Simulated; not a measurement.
Computed results, one entry a study.

```xyz
4
Lattice="2.018 1.165 7.448 -2.018 1.165 7.448 0.000 -2.330 7.448" Properties=species:S:1:pos:R:3 pbc="T T T" subject="ErTlSe2: relaxation and first checks" method="DFT LDA+U, scalar-relativistic, plane waves, PAW" program="unnamed code" settings_of_one_run="cutoff 420 eV, 12×12×12 k-mesh, Gaussian occupations, smearing width 0.1 eV, collinear spin, U eff Er: 6.0 eV, Hubbard terms Er f U_eff 6 eV, starting moments 3.22 0 0 0 μB" cost="5 runs, 24 min in all on 2 threads of Intel Xeon Platinum 8259CL at 2.50GHz (Skylake/Cascade Lake), shared host (the runs of this entry)" notes="In doubt: a part-filled 4f shell, where there is one, can sit in one of many states, so energies may not be the lowest and differences between runs may mislead; derivatives with an open 4f shell can jump between states, which bears on forces and vibrations. The run is spin-polarised, with a total moment of 2.97 μB a cell (absolute 2.98). The program’s warnings: filled band counts differ across k points and given moment on shells. Spin–orbit coupling is left out, which can shift and split bands of the heavier elements." volume_per_atom="26.3 Å³" gap_on_the_k_mesh_of_the_ground_state="0 eV"
Er    2.018    1.165    7.448
Tl    0.000    0.000   11.171
Se    0.000    0.000   16.444
Se    0.000    0.000    5.899
```

[Launcher and loader lines and one remark on files are left out of these logs.]

[Logs are printed without paths, hosts, clocks, repeated set-up lines and the standing remarks that a program may print on its own settings, such as how far it seeks lower states.]

[Hosts, paths, dates, database ids (printed as entryN), source tags and the programs' standing remarks are cut or masked in the printed files.]
